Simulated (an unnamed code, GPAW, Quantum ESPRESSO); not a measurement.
# Bands by layer and vacuum level of monolayer YCl, part 2 of 7

How far below the vacuum do the levels of monolayer YCl lie, and where along the normal do they sit?

unnamed code, Quantum ESPRESSO 7.5 and GPAW 26.7.0; DFT, PBEsol, plane-wave PAW, default files, scalar-relativistic (the session's first sound run).

So far, work function, upper face (eV): step 3 (relaxing the atoms) 4.63.

### 4. Bands by layer

The main run: bands along the zone's path, the projected DOS and the planar potential.

File input.yaml:

```yaml
crystal:
  lattice:
    - [3.7523000002, 0.0, 0.0]
    - [-1.8761500001, 3.2495871228, 0.0]
    - [0.0, 0.0, 21.149085]
  atoms:
    - { symbol: Cl, position: [0.3333333333, 0.6666666667, 0.6456423813] }
    - { symbol: "Y", position: [0.0, 0.0, 0.5655617467] }
    - { symbol: "Y", position: [0.6666666667, 0.3333333333, 0.4344382533] }
    - { symbol: Cl, position: [0.3333333333, 0.6666666667, 0.3543576187] }
kpoints:
  mp_grid: { grid: [12, 12, 1] }
scf:
  occupations: { method: fermi_dirac, width: 0.02 }
  n_extra_bands: 8
hamiltonian:
  xc: pbesol
  pseudopotentials: { kind: paw }
output:
  forces: true
  write_potential: true
  volumetric_format: []
  efg: { contact_densities: true }
  dos:
    projected: true
    de: 0.05
    e_range: [-30, 12]
    method: { smearing: { sigma: 0.12, scheme: gaussian } }
  eigenstates:
    kpoints:
      - [0.33333333, 0.33333333, 0.0]
      - [0.31666667, 0.31666667, 0.0]
      - [0.3, 0.3, 0.0]
      - [0.28333333, 0.28333333, 0.0]
      - [0.26666667, 0.26666667, 0.0]
      - [0.25, 0.25, 0.0]
      # [... 40 more points ...]
      - [0.36666667, 0.26666667, 0.0]
      - [0.35, 0.3, 0.0]
    e_range: [-8.0, 6.0]
    unfold:
      supercell_matrix: [[1, 0, 0], [0, 1, 0], [0, 0, 1]]
      layers:
        axis: 3
        edges: [0.165224, 0.427792, 0.572208, 0.573434, 0.834775]
```

Command:

```sh
> dft run input.yaml --threads 4 --pin off --max-ram 12288MiB --backend cpu --events-out ev --progress --plain --runs-dir out
```

Numbers of over 12 decimals in the logs are rounded to 6 here.

Log:

```text
[...]
Y: output.efg is read without spin–orbit coupling, which moves field gradients at and beside such atoms by some per cent and up to a factor of two; PAW files take it under magnetization.noncollinear and magnetization.spin_orbit
[...]
Crystal: 4 atoms, lattice volume = 257.880 Å³
Basis set: ecut = 420 eV, 5039 PW (Γ), exchange–correlation on 54×54×288 points (8 copies of the dense FFT grid, shifted against one another)
Bands: 26, of which v1, the nominal top of the filled ones, is band 18 counted from 1 (17 counted from 0)
Symmetry: 12 space group operations
[...]
k-points: 19 of 144
[...]
SCF iter   1: F=—  HF=-9717.652330 eV  |F-HF|=—  |Δ(HF+E_count)|=         —  Δρ=2.50e-3  dr2=2.78e-2  ethr=1.77e-3  ⟨swp⟩=7.8  Hψ=2568  notcnv=0  defer=1
[...]
SCF iter   9: F=-9717.648838 eV  HF=-9717.648838 eV  |F-HF|=3.27e-7  |Δ(HF+E_count)|=   1.44e-6  Δρ=5.80e-6  dr2=4.81e-8  ethr=2.78e-10  ⟨swp⟩=14.6  Hψ=3810  notcnv=0
SCF 1 converged in 9 iterations: F = -9717.648838 eV  dr2 = 4.81e-8
[...]
SCF converged after 9 iterations
Free energy (F): -9717.648838 eV
[...]
Internal energy: -9717.629103 eV  (E = F + TS)
E sigma→0 (E₀):  -9717.638971 eV
Entropy (-TS):   -0.019735 eV (-4.934 meV/atom)
Fermi energy:    0.609137 eV
[...]
--- Forces (eV/Å), atoms counted from 1 ---
  atom   1  Cl    -0.00000000    -0.00000000     0.06534455
  atom   2  Y      0.00000000    -0.00000000     0.04375845
  atom   3  Y      0.00000000     0.00000000    -0.04375845
  atom   4  Cl     0.00000000     0.00000000    -0.06534455
  max |Σ_I F_I| component: 1.85e-17 eV/Å
--- PAW observables at the nuclei: V_zz in 10²¹ V/m², potentials from the cell's mean, atoms counted from 1 ---
  atom   1  Cl V_zz =    -0.865914   η = 0.0000   by run symmetry: allowed
            electrostatic potential = -1768.245535 V   contact ρ = 24017.620082 e/Å³
  atom   2  Y  V_zz =    -3.628012   η = 0.0000   by run symmetry: allowed
            electrostatic potential = -5704.639798 V   contact ρ = 443154.274651 e/Å³
  atom   3  Y  V_zz =    -3.628012   η = 0.0000   by run symmetry: allowed
            electrostatic potential = -5704.639798 V   contact ρ = 443154.274651 e/Å³
  atom   4  Cl V_zz =    -0.865914   η = 0.0000   by run symmetry: allowed
            electrostatic potential = -1768.245535 V   contact ρ = 24017.620082 e/Å³
--- Band table (eV; the first three rows and the last of 19) ---
  k-point 0: bands = [... 14 lower, -3.5563, -3.5563, -1.2602, 0.5159, 2.3436, 2.3436, 2.5574, 2.9459, ... 4 higher]
  k-point 1: bands = [... 14 lower, -3.6032, -3.5748, -1.1682, 0.5441, 2.1112, 2.3831, 2.6081, 2.9028, ... 4 higher]
  k-point 2: bands = [... 14 lower, -3.6549, -3.6267, -0.9745, 0.5786, 1.6463, 2.5155, 2.5604, 2.9801, ... 4 higher]
  k-point 18: bands = [... 14 lower, -4.1239, -4.0996, 0.2418, 0.6052, 0.6052, 3.0884, 3.0884, 3.5945, ... 4 higher]
```

Wall time 4.6 s (4 threads of Intel Xeon Platinum 8488C (Sapphire Rapids), shared host); peak memory 0.74 GiB; 16 s of CPU time.

This step gave:

```yaml
free_energy: -9717.6488 eV
energy_at_zero_smearing: -9717.6390 eV
smearing_term_ts: 0.01974 eV
fermi_energy: 0.6091 eV
zero_of_energy: Fermi level
share_of_occupied_states_in_no_projected_shell: 0.0075 of the occupied states in the window
dos_at_the_fermi_level: 9.907 states/eV/cell
work_function_upper_face: 4.612 eV
work_function_lower_face: 4.612 eV
```

A(k,E), total over k along the path and E. Zero: Fermi level.

Values in eV⁻¹, 12 rows by 16 columns, each cell a mean:
```
2.5 2.9 2.9 3.1 3.4 3.7 3.8 3.8 3.5 2.5 1.3 1.1 1.0 1.1 1.3 2.2
0.2 0.3 0.5 0.9 1.6 2.6 2.9 2.8 2.2 1.5 1.1 0.9 0.6 0.9 0.9 0.2
0.3 0.3 0.5 1.0 1.1 0.4 0.2 0.3 0.8 1.1 0.8 0.6 0.7 0.4 0.3 0.3
2.8 2.6 1.8 1.2 1.0 1.0 1.0 1.0 1.0 1.1 1.5 2.1 2.7 2.8 2.8 2.8
0.2 0.4 1.0 1.0 0.6 0.2 0.2 0.2 0.4 0.9 1.0 0.9 0.4 0.3 0.2 0.2
0.1 0.1 0.1 0.2 0.5 0.9 1.0 1.0 0.8 0.3 0.1 0.1 0.1 0.1 0.1 0.1
0.1 0.1 0.1 0.1 0.1 0.1 0.1 0.1 0.1 0.1 0.1 0.1 0.1 0.1 0.1 0.1
0.2 0.2 0.2 0.3 0.6 1.2 2.2 1.7 0.9 0.5 0.4 0.3 0.3 0.2 0.2 0.2
3.1 3.8 4.0 4.1 4.2 3.2 2.2 2.8 3.7 4.0 3.8 3.8 3.8 3.9 3.9 3.2
3.1 2.4 2.2 2.0 1.7 1.9 1.9 1.9 1.8 1.9 2.3 2.2 2.1 2.1 2.3 3.1
0.1 0.1 0.1 0.1 0.1 0.1 0.1 0.1 0.1 0.1 0.1 0.2 0.3 0.2 0.2 0.1
0.0 0.0 0.0 0.0 0.0 0.0 0.0 0.0 0.0 0.0 0.0 0.0 0.0 0.0 0.0 0.0
```
Columns: k along the path (Å⁻¹) from 0 to 2.64; rows upwards: E (eV) from -7.7 to 2.87.

A(k,E), top over k along the path and E. Zero: Fermi level.

Values in eV⁻¹, 12 rows by 16 columns, each cell a mean:
```
0.63 0.69 0.66 0.70 0.79 0.89 0.92 0.90 0.82 0.55 0.25 0.20 0.20 0.21 0.30 0.57
0.05 0.07 0.13 0.20 0.33 0.54 0.60 0.58 0.47 0.35 0.28 0.22 0.16 0.24 0.24 0.05
0.04 0.05 0.08 0.19 0.20 0.08 0.05 0.06 0.15 0.21 0.15 0.13 0.17 0.09 0.04 0.04
0.34 0.34 0.29 0.21 0.19 0.20 0.21 0.21 0.20 0.20 0.27 0.34 0.39 0.38 0.37 0.34
0.03 0.05 0.11 0.12 0.09 0.04 0.03 0.04 0.06 0.11 0.12 0.11 0.06 0.05 0.03 0.03
0.02 0.02 0.02 0.03 0.08 0.15 0.16 0.16 0.12 0.05 0.02 0.02 0.02 0.02 0.02 0.02
0.02 0.02 0.03 0.03 0.04 0.04 0.05 0.05 0.04 0.03 0.03 0.03 0.03 0.03 0.02 0.02
0.07 0.08 0.09 0.14 0.28 0.59 1.05 0.80 0.43 0.25 0.17 0.14 0.13 0.11 0.08 0.07
1.48 1.81 1.87 1.95 1.98 1.55 1.05 1.31 1.77 1.90 1.78 1.79 1.80 1.84 1.83 1.50
1.49 1.16 1.06 0.92 0.74 0.82 0.83 0.83 0.78 0.85 1.07 1.04 1.02 1.03 1.12 1.47
0.07 0.07 0.06 0.05 0.04 0.04 0.05 0.05 0.04 0.04 0.06 0.09 0.12 0.11 0.08 0.07
0.02 0.02 0.02 0.02 0.02 0.02 0.02 0.02 0.02 0.02 0.02 0.02 0.02 0.02 0.02 0.02
```
Columns: k along the path (Å⁻¹) from 0 to 2.64; rows upwards: E (eV) from -7.7 to 2.87.

A(k,E), middle over k along the path and E. Zero: Fermi level.

Ten even steps from '0' (0.00 eV⁻¹) to '9' (2.56 eV⁻¹), each cell a mean:
```
555422346655555676411222221135
245689998889998764443211122342
000001124569997554320000012200
000000001331112320012222221000
000000133100000023200000000000
444555421111111112355432223344
997533322233333222334578999999
123441000000000000013444433221
000013431000000012442100000000
000000013443334432100000000000
000000000001110000000000000000
000000000000000000000000000000
000000000000000000000000000000
000000000000000000000000000000
000000000000000000000000000000
000000000000000000000000011000
000001111100000011110000000000
000000000011111000000000000000
000000000000000000000000000000
000000000000000000000000000000
000000000000000000000000000000
000000000000000000000000000000
```
Columns: k along the path (Å⁻¹) from 0 to 2.64; rows upwards: E (eV) from -7.7 to 2.87.

Peaks of A(k,E) at the labelled points: for each region the eleven nearest the zero at most, each over 6 % of that point's highest, and the highest may be left out; weight and spread sum the levels within three half widths or 0.3 eV, so near peaks share levels. Peaks of the spectral function, the first 40 of 64 rows:

```tsv
point	weight on	E (eV)	A (1/eV)	weight near the peak	rms spread of levels (eV)
K	total	-5.38	7.214	4	0.138
K	total	-5.12	7.497	4	0.138
K	total	-4.72	6.799	2	0.012
K	total	-0.36	3.657	1	0
K	total	0	6.605	2	0
K	total	2.48	6.567	2	0
K	top	-5.38	3.471	1.937	0.138
K	top	-5.12	3.64	1.937	0.138
K	top	-4.72	3.181	0.933	0.012
K	top	-0.36	0.398	0.105	0
K	top	0	0.826	0.25	0
K	top	2.48	1.745	0.535	0
K	middle	-4.72	0.417	0.127	0.012
K	middle	-0.36	2.835	0.784	0
K	middle	0	4.883	1.479	0
K	middle	2.48	3.011	0.91	0
Γ	total	-5.52	3.774	2	0.114
Γ	total	-5.3	3.817	2	0.114
Γ	total	-4.18	12.55	4	0.014
Γ	total	-1.86	3.209	1	0
Γ	total	-0.1	3.236	1	0
Γ	total	1.74	7.2	3	0.101
Γ	total	1.94	4.869	3	0.101
Γ	total	2.34	6.995	2	0
Γ	total	2.92	8.419	3	0.045
Γ	top	-5.52	1.55	0.853	0.114
Γ	top	-5.3	1.69	0.853	0.114
Γ	top	-4.18	6.052	1.932	0.014
Γ	top	-1.86	0.485	0.148	0
Γ	top	-0.1	0.663	0.204	0
Γ	top	1.74	1.401	0.626	0.105
Γ	top	1.94	1.128	0.626	0.105
Γ	top	2.34	1.382	0.382	0
Γ	middle	-5.52	0.653	0.284	0.108
Γ	middle	-5.3	0.416	0.284	0.108
Γ	middle	-4.18	0.425	0.132	0.014
Γ	middle	-1.86	2.231	0.702	0
Γ	middle	-0.1	1.871	0.58	0
Γ	middle	1.74	4.287	1.703	0.097
Γ	middle	1.92	2.552	1.703	0.097
```

The DOS has structure finer than the step of the table below, so its rows give means over 1 eV, whole bins alone (the curve runs from -24.8 to 2.62 eV). Peaks (eV: height): total -22.7: 29.4, -16.3: 13.7, -4.8: 13.9, -0.1: 9.77; Cl 3p -5.5: 6.14, -4.8: 12.1; Y 4d -4.8: 1.20, 0.0: 8.02, 2.3: 5.75; Y 5s -16.4: 0.483, -5.5: 0.425, -1.2: 0.629, -0.1: 0.610; Y 5p* -16.3: 0.272, -4.8: 0.171, 0.0: 0.563, 2.4: 0.297.

* holds the states left over by the projection beside any projected weight of its own. DOS against E, zero at the Fermi level; means over each step; values in states/eV/cell:

```tsv
E (eV)	total	Cl 3p	Y 4d	Y 5s	Y 5p*	Cl 3s	Y 4p
-24	0	0	0	0	0	0	0
-23	11.1	0.0580	0.0668	0.0415	0	0.0550	10.9
-22	0.863	0.00335	0.00257	0.00116	0	0.00113	0.855
-21	0	0	0	0	0	0	0
-20	0	0	0	0	0	0	0
-19	0	0	0	0	0	0	0
-18	0	0	0	0	0	0	0
-17	0.166	1.7e-4	0.00376	0.0142	0.00352	0.144	0
-16	3.83	0.00405	0.208	0.136	0.0763	3.41	0
-15	0	0	0	0	0	0	0
-14	0	0	0	0	0	0	0
-13	0	0	0	0	0	0	0
-12	0	0	0	0	0	0	0
-11	0	0	0	0	0	0	0
-10	0	0	0	0	0	0	0
-9	0	0	0	0	0	0	0
-8	0	0	0	0	0	0	0
-7	0	0	0	0	0	0	0
-6	1.51	1.25	0.154	0.0804	0.0191	0.00198	0
-5	8.22	7.03	0.733	0.299	0.0932	0.0637	0
-4	2.27	2.03	0.215	0.00911	0.0178	9.2e-4	0
-3	0	0	0	0	0	0	0
-2	0.291	0.0677	0.0269	0.166	0.0207	0.00914	0
-1	1.43	0.176	0.675	0.482	0.0884	0.00602	0
0	3.74	0.201	3.11	0.204	0.214	0.0171	0
1	0.978	0.0259	0.903	0.0117	0.0329	0.00476	0
2	3.97	0.237	3.53	0.0312	0.157	0.0158	0
```

Sums over each group's atoms; a table of it gives point samples, which can step over narrow peaks. Table of DOS of the group by E, zero at the Fermi level; 7 of 10 lines; values in states/eV:

```tsv
E (eV)	layer 1: Cl 3p	other layers: Cl 3p	layer 2: Y 4d	layer 3: Y 4d	layer 2: Y 5s	layer 3: Y 5s	layer 1: Cl 3s
-18	0	0	0	0	0	0	0
-16	0.00132	0.00132	0.0884	0.0884	0.0243	0.0243	1.22
-14	0	0	0	0	0	0	0
-12	0	0	0	0	0	0	0
-10	0	0	0	0	0	0	0
-8	0	0	0	0	0	0	0
-6	0.0421	0.0421	0.00507	0.00507	0.00270	0.00270	9.7e-6
-4	0.312	0.312	0.0342	0.0342	4.0e-4	4.0e-4	3.8e-5
-2	0.0130	0.0130	0.00126	0.00126	0.0331	0.0331	0.00267
0	0.189	0.189	2.98	2.98	0.184	0.184	0.0156
2	0.0846	0.0846	1.66	1.66	0.00671	0.00671	0.00760
```

Simulated valence spectra by photon energy, shown to 13 eV, since a deeper line would dwarf them at some energies; the 100 % can be that line's tail at the edge; this run's widths, added to any smearing of the DOS itself: Gaussian 0.2 eV, Lorentzian 0.1 eV plus 0.08 an eV of depth. Table of intensity by binding energy, zero at the Fermi level; values in % of the maximum within 13 eV:

```tsv
binding energy (eV)	21.2 eV	150 eV	600 eV	1486.7 eV	5950 eV
-1	1.12	0.732	1.11	1.42	2.42
0	72.6	25.2	46.5	47.9	43.7
1	16.1	7.85	12.6	14.7	25.6
2	3.04	2.82	3.46	4.34	8.67
3	4.20	4.19	4.49	4.91	6.37
4	29.4	29.2	29.3	29.3	29.0
5	88.6	88.5	88.7	89.1	91.0
6	19.7	19.5	20.0	20.5	22.6
7	3.47	3.66	4.07	4.77	7.16
8	1.47	1.74	2.21	3.03	5.83
9	0.820	1.17	1.72	2.70	6.04
10	0.525	0.970	1.64	2.82	6.90
11	0.365	0.954	1.78	3.26	8.40
12	-	1.09	2.16	4.08	10.9
```

Maxima picked by a test of local sharpness, so broad peaks and shoulders can be missing; peaks within 0.45 eV of a curve's cut are left out. Valence peaks, by row:

```tsv
photon energy (eV)	binding energy (eV)	height (% of the maximum within 13 eV)	main shell	its share (%)
21.2	4.75	100	Cl 3p	84.74
21.2	0.1	92.02	Y 4d	95.03
150	22.75	35.14	Y 4p	97.25
150	16.25	20.79	Cl 3s	92.07
150	4.8	100	Cl 3p	94.27
150	0.1	32.08	Y 4d	82.22
600	22.75	117.2	Y 4p	98.76
600	16.25	36.96	Cl 3s	88.54
600	4.8	100	Cl 3p	88.58
600	0.1	59.02	Y 4d	89.16
1487	22.75	258.9	Y 4p	99.17
1487	16.25	68.38	Cl 3s	88.84
1487	4.8	100	Cl 3p	86.25
1487	0.1	60.77	Y 4d	86.08
5950	22.75	712.5	Y 4p	99.3
5950	16.25	191.1	Cl 3s	90.07
5950	4.8	100	Cl 3p	77.79
5950	0.65	27.02	Y 4d	41.15
5950	0.1	55.93	Y 4d	64.58
```

The planar mean, electrostatic potential oscillates, so the rows of the table below give means over windows of 1 Å about each position, cut where the curve ends. Its maxima inside the range that stand out by 2 % of the span (Å: eV): 8.2: -3.83, 10.6: 1.17, 12.9: -3.83. Its minima: 7.6: -6.48, 9.1: -12.2, 12.0: -12.2, 13.5: -6.48.

From the Fermi level. The planar mean, electrostatic potential by z; means over each step:

```tsv
z (Å)	planar mean, electrostatic potential (eV)
0	4.61
1	4.61
2	4.61
3	4.61
4	4.61
5	4.60
6	4.22
7	-1.77
8	-5.23
9	-10.4
10	-3.46
11	-1.92
12	-10.7
13	-5.32
14	-3.15
15	3.96
16	4.59
17	4.61
18	4.61
19	4.61
20	4.61
21	4.61
```

Shapes are the site's partial DOS without matrix elements, which overweights lines from ligand s bands. Table of intensity by emission energy less the core level's binding energy, zero at the Fermi level; read off at these points; values in % of the unpolarised maximum:

```tsv
emission energy less the core level's binding energy (eV)	Cl K-beta	Cl K-beta, E along x	Cl K-beta, E along y	Cl K-beta, E along z	Cl L2,3	Y L-beta2
-24.0	0.299	0.284	0.284	0.329	1.41	1.45
-23.0	0.468	0.450	0.450	0.505	2.32	2.02
-22.0	0.407	0.403	0.403	0.412	2.34	1.89
-21.0	0.281	0.280	0.280	0.283	2.62	1.52
-20.0	0.241	0.240	0.240	0.244	3.86	1.48
-19.0	0.243	0.241	0.241	0.246	6.91	1.85
-18.0	0.266	0.263	0.263	0.272	16.0	2.90
-17.0	0.313	0.305	0.305	0.328	55.0	5.08
-16.0	0.368	0.357	0.357	0.390	90.7	6.15
-15.0	0.417	0.413	0.413	0.424	27.0	4.03
-14.0	0.500	0.500	0.500	0.498	9.72	2.54
-13.0	0.624	0.627	0.627	0.618	4.84	2.00
-12.0	0.809	0.814	0.814	0.798	2.88	1.91
-11.0	1.10	1.10	1.10	1.08	1.91	2.10
-10.0	1.57	1.59	1.59	1.53	1.36	2.58
-9.0	2.45	2.49	2.49	2.37	1.03	3.52
-8.0	4.37	4.48	4.48	4.14	0.817	5.47
-7.0	10.0	10.5	10.5	9.03	0.710	10.3
-6.0	37.8	41.0	41.0	31.4	0.946	23.6
-5.0	96.7	86.7	86.7	117	3.68	39.6
-4.9	99.1	89.0	89.0	119	3.80	39.9
-4.8	99.8	90.8	90.8	118	3.72	40.0
-4.7	98.5	91.7	91.7	112	3.44	39.6
-4.0	51.6	56.6	56.6	41.5	0.887	29.9
-3.0	12.3	12.9	12.9	11.0	0.421	19.6
-2.0	6.38	5.97	5.97	7.18	0.794	29.0
-1.0	5.79	5.53	5.53	6.21	0.617	69.4
0.0	4.35	3.46	3.46	5.43	0.949	94.3
1.0	1.55	1.44	1.44	1.67	0.203	34.2
```

The broadened DOS, unweighted empty DOS by E, zero at the Fermi level; read off at these points:

```tsv
E (eV)	broadened DOS, unweighted empty DOS (states/eV/cell)
-0.93	1.1e-4
-0.82	7.5e-4
-0.62	0.0183
-0.53	0.0670
-0.33	0.491
-0.23	0.990
-0.03	2.28
0.07	2.64
0.17	2.61
0.38	1.77
0.47	1.33
0.68	0.819
0.78	0.725
0.97	0.801
1.07	0.960
1.18	1.17
1.38	1.62
1.48	1.86
1.68	2.49
1.77	2.87
1.98	3.76
2.08	4.24
```

Recipe: projected DOS times atomic cross section and asymmetry factor (unpolarised light, 45° from the beam), occupied states only, Fermi edge at 300 K, a Lorentzian width of 0.1 eV growing by 0.08 eV per eV of binding energy, and a resolution of 0.2 eV. Each atom is damped by exp[−depth/(λ cos θ)], θ = 0° from the normal, λ from the universal curve. Curves are cut 10 eV under the photon energy, above any shell that the free atom's threshold puts out of reach, or at the lower edge of the window: 11.2 eV at 21.2 eV, 24.8 eV at 150 eV, 24.8 eV at 600 eV, 24.8 eV at 1486.7 eV and 24.8 eV at 5950 eV. A star in tables and legends marks shells that hold the states left over by the projection (0.8 % of the filled ones), a stand-in for orbitals that the files don't project on. Matrix elements of the solid and inelastic losses aren't modelled, nor non-dipole terms, which matter above 3 keV.

How the area divides among the shells (%):

```tsv
shell	21.2 eV	150 eV	600 eV	1486.7 eV	5950 eV
Cl 3s	0.0	13.4	12.2	12.8	14.8
Cl 3p	63.2	47.7	23.9	13.1	4.8
Y 5s	0.1	0.5	0.6	0.7	1.6
Y 4p	0.0	30.4	54.8	68.5	77.3
Y 4d	36.6	8.0	8.5	4.8	1.4
```

Regions along c: top from 12.1 to 17.7 Å, middle from 9.0 to 12.1 Å. The top region's edge passes close to a layer, so the weights are only a guide.

States with weight above 0.08 nearest the zero at K of the zone, within the window kept, -5.7 to 2.9 eV (levels that the program groups as degenerate share a row):

```tsv
E (eV)	weight, total	weight, top	weight, middle
-5.39	2.00	0.96	0.07
-5.12	2.00	0.97	0.05
-4.73	1.00	0.47	0.07
-4.71	1.00	0.47	0.06
-0.37	1.00	0.10	0.78
0.00	2.00	0.25	1.48
2.48	2.00	0.54	0.91
```

States with weight above 0.08 nearest the zero at Γ of the zone, within the window kept, -5.7 to 2.9 eV (levels that the program groups as degenerate share a row):

```tsv
E (eV)	weight, total	weight, top	weight, middle
-5.52	1.00	0.40	0.19
-5.29	1.00	0.45	0.10
-4.19	2.00	0.96	0.07
-4.17	2.00	0.97	0.06
-1.87	1.00	0.15	0.70
-0.09	1.00	0.20	0.58
1.73	2.00	0.38	1.22
1.95	1.00	0.25	0.49
2.34	2.00	0.38	1.20
2.91	2.00	0.54	0.92
```

States with weight above 0.08 nearest the zero at M of the zone, within the window kept, -5.7 to 2.9 eV (levels that the program groups as degenerate share a row):

```tsv
E (eV)	weight, total	weight, top	weight, middle
-5.73	1.00	0.48	0.04
-4.80	1.00	0.46	0.07
-4.80	1.00	0.46	0.07
-4.48	1.00	0.48	0.03
-4.45	1.00	0.49	0.03
-0.55	1.00	0.14	0.71
-0.19	1.00	0.12	0.74
-0.04	1.00	0.16	0.68
1.14	1.00	0.27	0.46
2.49	1.00	0.18	0.63
```

The largest force component on a free atom is 0.065 eV/Å. The relaxation held a dispersion term that this run leaves out, so the two needn't agree; the term doesn't enter the levels. At the Fermi level the DOS is 9.91 states/eV a cell, and on the broadened curves Y 4d holds 84 % of the total there.

(Part 2 of 7 ends here.)

[Logs are printed without paths, hosts, clocks, repeated set-up lines and the standing remarks that a program may print on its own settings, such as how far it seeks lower states.]

[Hosts, paths, dates, database ids (printed as entryN), source tags and the programs' standing remarks are cut or masked in the printed files.]

[Maps of the electrostatic potential energy from the unnamed code leave out the sawtooth potential of an applied field or a dipole correction, so their vacuum need not be flat; work functions include it.]
